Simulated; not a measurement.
**The hydrogen on a lattice site H_S in CaS (Fm-3m) at charge +1**

Wanted: the geometry of H_S at charge +1 in CaS (Fm-3m), and the states that it brings. We take a cell of 54 host atoms with 1 S taken out and 1 H put in.

Method: plane-wave PAW DFT, LDA; relaxation and single points of a defect supercell at fixed charge in a uniform background.

## 1. Starting point

The cell holds 54 atoms: 27 Ca, 26 S and 1 H. Cell: a = 11.803 Å, b = 11.803 Å, c = 11.803 Å, α = 60.0°, β = 60.0°, γ = 60.0°. It derives from CaS (space group Fm-3m). Nearest the centre at fractional (0.500, 0.500, 0.500): H28 at 0.00 Å, Ca29 at 2.78 Å, Ca35 at 2.78 Å, Ca51 at 2.78 Å, Ca47 at 2.78 Å, Ca45 at 2.78 Å, Ca33 at 2.78 Å, S12 at 3.93 Å. The cell carries charge +1.

As a file:

```xyz
54
Lattice="0.0000 8.3462 8.3462 8.3462 0.0000 8.3462 8.3462 8.3462 0.0000" Properties=species:S:1:pos:R:3 pbc="T T T"
Ca    0.0000    0.0000    0.0000
S     2.7821    2.7821    2.7821
Ca    2.7821    2.7821    0.0000
S     5.5641    5.5641    2.7821
Ca    5.5641    5.5641    0.0000
S     8.3462    8.3462    2.7821
Ca    2.7821    0.0000    2.7821
S     5.5641    2.7821    5.5641
Ca    5.5641    2.7821    2.7821
S     8.3462    5.5641    5.5641
Ca    8.3462    5.5641    2.7821
S    11.1282    8.3462    5.5641
Ca    5.5641    0.0000    5.5641
S     8.3462    2.7821    8.3462
Ca    8.3462    2.7821    5.5641
S    11.1282    5.5641    8.3462
Ca   11.1282    5.5641    5.5641
S    13.9103    8.3462    8.3462
Ca    0.0000    2.7821    2.7821
S     2.7821    5.5641    5.5641
Ca    2.7821    5.5641    2.7821
S     5.5641    8.3462    5.5641
Ca    5.5641    8.3462    2.7821
S     8.3462   11.1282    5.5641
Ca    2.7821    2.7821    5.5641
S     5.5641    5.5641    8.3462
Ca    5.5641    5.5641    5.5641
H     8.3462    8.3462    8.3462
Ca    8.3462    8.3462    5.5641
S    11.1282   11.1282    8.3462
Ca    5.5641    2.7821    8.3462
S     8.3462    5.5641   11.1282
Ca    8.3462    5.5641    8.3462
S    11.1282    8.3462   11.1282
Ca   11.1282    8.3462    8.3462
S    13.9103   11.1282   11.1282
Ca    0.0000    5.5641    5.5641
S     2.7821    8.3462    8.3462
Ca    2.7821    8.3462    5.5641
S     5.5641   11.1282    8.3462
Ca    5.5641   11.1282    5.5641
S     8.3462   13.9103    8.3462
Ca    2.7821    5.5641    8.3462
S     5.5641    8.3462   11.1282
Ca    5.5641    8.3462    8.3462
S     8.3462   11.1282   11.1282
Ca    8.3462   11.1282    8.3462
S    11.1282   13.9103   11.1282
Ca    5.5641    5.5641   11.1282
S     8.3462    8.3462   13.9103
Ca    8.3462    8.3462   11.1282
S    11.1282   11.1282   13.9103
Ca   11.1282   11.1282   11.1282
S    13.9103   13.9103   13.9103
```

The host's dielectric constants go in as inputs: 5.32 for the electrons alone, 11.01 with the ions, computed on the host (DFPT, PBEsol, on the LDA cell), and a cell off the functional's own equilibrium shifts the ionic part.

The cell's shortest repeat is 11.8 Å.

## 2. Geometry, LDA

Random displacements of about 0.05 Å break the site symmetry at the start, so that the relaxation can reach a distorted minimum if there is one. Forces are taken at the zone centre alone. The cell holds 1 electron fewer than the neutral one, with a uniform background that keeps it neutral on the whole.

File qp1.relax_smeared/input.yaml:

```yaml
crystal:
  lattice:
    - [0.0, 2.7820623, 2.7820623]
    - [2.7820623, 0.0, 2.7820623]
    - [2.7820623, 2.7820623, 0.0]
  atoms:
    - { symbol: Ca, position: [0.0, 0.0, 0.0] }
    - { symbol: S, position: [0.5, 0.5, 0.5] }
  supercell: [3, 3, 3]
  defects: [{ substitution: { at: 27, symbol: H } }]
total_charge: 1
basis:
  ecutwfc: 420
  xc_grid: 2
hamiltonian:
  xc: lda
kpoints:
  mp_grid: { grid: [1, 1, 1] }
scf:
  occupations: { method: fermi_dirac, width: 0.01 }
  max_iter: 60
output:
  forces: true
  charged_corrections: { epsilon: 5.32, static_epsilon: 11.01 }
relax:
  f_tol: 0.01
  max_steps: 80
  random_displacement: { amplitude: 0.05, seed: 7 }
checkpoint:
  write: "../qp1.relax_smeared.run"
  compress: false
  write_wavefunctions: true
  write_every: 100000
```

Run with:

```sh
> dft run input.yaml --threads 4 --pin off --max-ram 7536MiB --backend cpu --events-out ev --progress --plain --runs-dir out
```

Numbers of over 12 decimals in the logs are rounded to 6 here.

The program printed:

```text
[... repeated set-up lines and file paths are left out, and long positions are rounded to six places ...]
Engine: dft, aarch64-unknown-linux-gnu
Pseudopotentials: kind: paw
Pseudopotential: Ca, paw, valence charge 10, recommended cutoff 420 eV (normal), Ca.paw
Pseudopotential: S, paw, valence charge 6, recommended cutoff 420 eV (normal), S.paw
Pseudopotential: H, paw, valence charge 1, recommended cutoff 420 eV (normal), H.paw
Functional definition: SPW92
  exchange = slater_x
  correlation = pw_c
Crystal: 54 atoms, lattice volume = 1162.771 Å³
Basis set: ecut = 420 eV, 22659 PW (Γ), exchange–correlation on 160×160×160 points (8 copies of the dense FFT grid, shifted against one another)
Bands: 267, of which v1, the nominal top of the filled ones, is band 213 counted from 1 (212 counted from 0)
Symmetry: 1 space group operations
k-points: 1
Non-local potential: Ca, projectors of the file, l = 0: 3, l = 1: 2, l = 2: 2
Non-local potential: S, projectors of the file, l = 0: 2, l = 1: 2, l = 2: 2
Non-local potential: H, projectors of the file, l = 0: 2, l = 1: 1
PAW form: soft (Blöchl's): semilocal exchange-correlation on the pseudo side does not see the compensation charge
PAW frozen core: Ca, regenerated for the run's functional, and the local potential with it (the file was generated under x = pbe(κ = 0.804, μ = 0.219515), c = pbe(β = 0.066725))
PAW frozen core: S, regenerated for the run's functional, and the local potential with it (the file was generated under x = pbe(κ = 0.804, μ = 0.219515), c = pbe(β = 0.066725))
PAW one-centre angular grid: Ca, 110 points (default); XC on 64 Gauss nodes
PAW one-centre angular grid: S, 110 points (default); XC on 64 Gauss nodes
PAW one-centre angular grid: H, 110 points (default); XC on 64 Gauss nodes
Initial density: superposition of atomic densities (neutral atoms scaled as one to the charged cell's electrons: chi_scale 0, normalization atom), corrected by the library's trained network
Initial wavefunctions: pseudopotential atomic-orbital guess
Functional: x = slater, c = lda
SCF iter   1: F=—  HF=-70609.167605 eV  |F-HF|=—  |Δ(HF+E_count)|=         —  Δρ=5.33e-3  dr2=3.44e-1  ethr=1.77e-3  ⟨swp⟩=10.0  Hψ=1368  notcnv=0  defer=17
preconditioner: auto → Resta (q_TF=auto, 2.308 Å⁻¹)  ε∞=2.9  [insulator: Δε(μ)=2.269 eV  Ē_g=15.320 eV  σ=0.010 eV  W_gap=1.00  n_scr=258 (ndim 8)  ℏωp=21.0 eV  f_vac=0.000  D(μ)=0.00/eV (n_scr^D=0)  ε∞_Penn≈2.9]
SCF iter   2: F=—  HF=-70609.088055 eV  |F-HF|=—  |Δ(HF+E_count)|=   7.96e-2  Δρ=2.72e-3  dr2=6.51e-2  ethr=8.08e-5  ⟨swp⟩=2.0  Hψ=393  notcnv=0  defer=48
SCF iter   3: F=—  HF=-70609.070720 eV  |F-HF|=—  |Δ(HF+E_count)|=   1.73e-2  Δρ=6.19e-4  dr2=6.29e-3  ethr=1.53e-5  ⟨swp⟩=2.0  Hψ=304  notcnv=0  defer=48
SCF iter   4: F=—  HF=-70609.069662 eV  |F-HF|=—  |Δ(HF+E_count)|=   1.06e-3  Δρ=1.54e-4  dr2=3.33e-4  ethr=1.48e-6  ⟨swp⟩=2.0  Hψ=304  notcnv=0  defer=48
SCF iter   5: F=—  HF=-70609.071332 eV  |F-HF|=—  |Δ(HF+E_count)|=   1.67e-3  Δρ=3.82e-5  dr2=1.64e-5  ethr=7.81e-8  ⟨swp⟩=2.0  Hψ=324  notcnv=0  defer=48
SCF iter   6: F=-70609.071332 eV  HF=-70609.071333 eV  |F-HF|=9.76e-7  |Δ(HF+E_count)|=   1.05e-6  Δρ=9.33e-6  dr2=1.79e-6  ethr=5.87e-10  ⟨swp⟩=4.0  Hψ=883  notcnv=0
SCF 1 converged in 6 iterations: F = -70609.071332 eV  dr2 = 1.79e-6
  greatest PAW one-centre occupation: 0.996 electrons in one spin orbital (limit 2), on the Ca atom at site 50 (counted from 0), in its partial waves of l = 0
relax step   1: F+E_penalty+E_count = -70609.07133176 eV  Δ(F+E_penalty+E_count) = +0.000e0 eV  max|allowed force component| = 6.494e-1 eV/Å  Δτ_max = 0.0000 Å  (6 SCF iters, dr2 threshold 2.50e-6 eV, accepted)
[... the SCF cycles and remarks between the steps are left out from here to the last step ...]
relax step   2: F+E_penalty+E_count = -70609.17980223 eV  Δ(F+E_penalty+E_count) = -1.085e-1 eV  max|allowed force component| = 7.158e-1 eV/Å  Δτ_max = 0.1967 Å  (6 SCF iters, dr2 threshold 2.64e-5 eV, accepted)
relax step   3: F+E_penalty+E_count = -70609.65067664 eV  Δ(F+E_penalty+E_count) = -4.709e-1 eV  max|allowed force component| = 1.113e-1 eV/Å  Δτ_max = 0.0862 Å  (5 SCF iters, dr2 threshold 3.20e-5 eV, accepted)
relax step   4: F+E_penalty+E_count = -70609.66571584 eV  Δ(F+E_penalty+E_count) = -1.504e-2 eV  max|allowed force component| = 3.078e-3 eV/Å  Δτ_max = 0.0220 Å  (5 SCF iters, dr2 threshold 7.75e-7 eV, accepted)
iter 1 solved again at ethr=9.21e-11 eV; its pass at ethr=3.10e-3 eV (dr2=3.92e-7 eV) is discarded
SCF iter   1: F=—  HF=-70609.665716 eV  |F-HF|=—  |Δ(HF+E_count)|=         —  Δρ=5.66e-6  dr2=3.93e-7  ethr=9.21e-11  ⟨swp⟩=1.0  Hψ=745  notcnv=0  defer=48
SCF iter   2: F=—  HF=-70609.665716 eV  |F-HF|=—  |Δ(HF+E_count)|=   2.12e-8  Δρ=3.20e-6  dr2=1.10e-7  ethr=9.21e-11  ⟨swp⟩=2.0  Hψ=290  notcnv=0  defer=48
SCF iter   3: F=-70609.665716 eV  HF=-70609.665716 eV  |F-HF|=7.84e-9  |Δ(HF+E_count)|=   3.08e-8  Δρ=8.05e-7  dr2=1.69e-8  ethr=2.35e-11  ⟨swp⟩=3.0  Hψ=670  notcnv=0
SCF 5 converged in 3 iterations: F = -70609.665716 eV  dr2 = 1.69e-8
relax step   5: F+E_penalty+E_count = -70609.66571593 eV  Δ(F+E_penalty+E_count) = -9.160e-8 eV  max|allowed force component| = 3.055e-3 eV/Å  Δτ_max = 0.0000 Å  (3 SCF iters, accepted)
NSCF: frozen V_eff on 1 k-points
the band table was solved once a step of the walk had ended and its energy, with any forces and stress, was formed, with the checks that follow a solve (1242 applications of the Hamiltonian). They found nothing against the state; [...]
SCF converged after 3 iterations
Free energy (F): -70609.665716 eV
Harris-Foulkes:  -70609.665716 eV  (|F-HF|=7.84e-9)
Internal energy: -70609.665716 eV  (E = F + TS)
E sigma→0 (E₀):  -70609.665716 eV
Fermi energy:    7.529635 eV
--- Per-component energies (eV) ---
  E_band       = -3422.212339
  E_kinetic    = 10367.730036
  E_local      = -21785.533676  (includes V_loc(G=0)·N_el)
  E_nonlocal   = 2568.098160
  E_hartree    = 7148.538735
  E_xc         = -6210.194463
  E_vxc        = -6945.177112  (∫ρ·V_xc dr)
  E_paw        = -36829.968093  (= ΣΔE_a)
  E_vpaw       = -1924.404902  (= ΣTr[D̂ρ^β])
  E_aug_tail   = -0.001085  (compensation charges beyond the density's cutoff)
  E_ewald      = -25879.963941
  E_core_change = 11.628612  (= ΣΔE_core)
  E_smearing   = -0.000000  (= −TS)
  E_closure    = -0.000000  (closes the sum)
  E_deformation_potential = 15.265080  (in the stress; not in F)
  Σ components = -70609.665716   (vs F -70609.665716, Δ=0.00e0)
--- Forces (eV/Å), atoms counted from 1 ---
  atom   1  Ca    -0.00126292     0.00073357     0.00057223
  atom   2  S     -0.00115699     0.00002121     0.00083537
  [... 9 atoms left out ...]
  atom  12  S      0.00117713     0.00000401    -0.00052161
  [... 15 atoms left out ...]
  atom  28  H     -0.00126908     0.00101426     0.00091074
  atom  29  Ca     0.00005354     0.00043309    -0.00199991
  atom  30  S      0.00160081     0.00122636    -0.00080389
  [... 1 atom left out ...]
  atom  32  S     -0.00081817    -0.00189084     0.00213632
  atom  33  Ca     0.00089711    -0.00188277    -0.00007306
  [... 1 atom left out ...]
  atom  35  Ca     0.00153829    -0.00026948    -0.00166674
  [... 9 atoms left out ...]
  atom  45  Ca    -0.00051962     0.00015480    -0.00015674
  [... 1 atom left out ...]
  atom  47  Ca    -0.00053655    -0.00143350     0.00050056
  [... 3 atoms left out ...]
  atom  51  Ca     0.00031303     0.00049333    -0.00132674
  [... 3 atoms left out ...]
  max |Σ_I F_I| component: 2.75e-5 eV/Å
--- Charged-cell corrections in eV (Makov–Payne, q = +1.000 e, ε = 11.010) ---
  F (periodic)     = -70609.665716  (uncorrected; the corrections below are reported, never added to it)
  E_corr1          = +0.179615  (monopole, q²α_M/2εL)
  F Makov-Payne    = -70609.486101  (F + E_corr1; no measured alignment; for a localised charge, not one spread in a band: unchecked)
  no potential alignment in this run, which stands beside a crystal: run the host's input off dft write-host-input, and read the two finished runs by dft place-levels (neither reads a slab, a wire or a sheet, whose cell leaves a vacuum)
--- Band table (eV) ---
  k-point 0: bands = ["-32.4415", "-32.4377", "-32.4370", "-32.4370", [... 259 left out ...] "11.7905", "11.8045", "11.8047", "11.8048"]
--- Relaxed structure (5 steps of the walk, 5 accepted, 0 SCFs on fresh bases) ---
  F+E_penalty+E_count = -70609.66571593 eV   max|allowed force component| = 3.055e-3 eV/Å
  atoms:
    - { symbol: Ca, position: [-0.000723, 0.000521, 0.000110] }
    - { symbol: S, position: [0.165739, 0.167037, 0.166621] }
    [... 9 atoms left out ...]
    - { symbol: S, position: [0.168675, 0.500532, 0.830672] }
    [... 15 atoms left out ...]
    - { symbol: H, position: [0.498773, 0.500706, 0.500214] }
    - { symbol: Ca, position: [0.329014, 0.330328, 0.670323] }
    - { symbol: S, position: [0.499277, 0.500527, 0.830659] }
    [... 1 atom left out ...]
    - { symbol: S, position: [0.499263, 0.831076, 0.169548] }
    - { symbol: Ca, position: [0.329028, 0.670727, 0.329885] }
    [... 1 atom left out ...]
    - { symbol: Ca, position: [0.329062, 0.670762, 0.670293] }
    [... 9 atoms left out ...]
    - { symbol: Ca, position: [0.669515, 0.330259, 0.329808] }
    [... 1 atom left out ...]
    - { symbol: Ca, position: [0.669583, 0.330192, 0.670454] }
    [... 3 atoms left out ...]
    - { symbol: Ca, position: [0.669586, 0.670865, 0.329741] }
    [... 3 atoms left out ...]
```

The job ended after 32 s (4 threads of Arm Neoverse V1, shared host; peak memory 1.2 GiB; 2 min of CPU time).

The steps of the relaxation:

| step | energy less that of the first step (eV) | largest force component (eV/Å) |
| --- | --- | --- |
| 1 | 0.0000 | 0.6494 |
| 2 | -0.1085 | 0.7158 |
| 3 | -0.5793 | 0.1113 |
| 4 | -0.5944 | 0.0031 |
| 5 | -0.5944 | 0.0031 |

The atoms that moved most (Å, from the sites as typed, ahead of the random displacement, the mean shift of all atoms taken out):

| atom | dx | dy | dz | length |
| --- | --- | --- | --- | --- |
| Ca47 | 0.000 | 0.061 | 0.000 | 0.061 |
| Ca51 | 0.000 | 0.000 | 0.061 | 0.061 |
| Ca45 | -0.060 | 0.000 | 0.000 | 0.060 |
| Ca29 | 0.000 | 0.000 | -0.059 | 0.059 |
| Ca33 | 0.000 | -0.059 | 0.000 | 0.059 |
| Ca35 | 0.059 | 0.000 | 0.000 | 0.059 |
| S40 | 0.023 | -0.023 | 0.000 | 0.033 |
| S46 | 0.000 | -0.023 | -0.023 | 0.033 |

The largest force component ends at 0.0031 eV/Å, within the tolerance of 0.01 eV/Å. The energy fell by 0.59 eV, counted from the randomly displaced start.

Neighbours of H28 at the end:

| atom | distance (Å) |
| --- | --- |
| Ca33 | 2.838 |
| Ca35 | 2.839 |
| Ca29 | 2.839 |
| Ca45 | 2.845 |
| Ca51 | 2.846 |
| Ca47 | 2.846 |
| S16 | 3.898 |
| S10 | 3.898 |
| S12 | 3.898 |
| S32 | 3.901 |
| S26 | 3.901 |
| S22 | 3.902 |
| S34 | 3.902 |
| S24 | 3.902 |
| S30 | 3.902 |
| S40 | 3.905 |

(Continued in part 2 of 2.)

[Logs are printed without paths, hosts, clocks, repeated set-up lines and the standing remarks that a program may print on its own settings, such as how far it seeks lower states.]

[Hosts, paths, dates, database ids (printed as entryN), source tags and the programs' standing remarks are cut or masked in the printed files.]

[A defect's name tells the site on which it was built; relaxed atoms can leave that site.]

[For some hosts the program warned that the k-mesh of the response run may be too coarse for force constants and the static dielectric constant; such warnings are not shown here.]
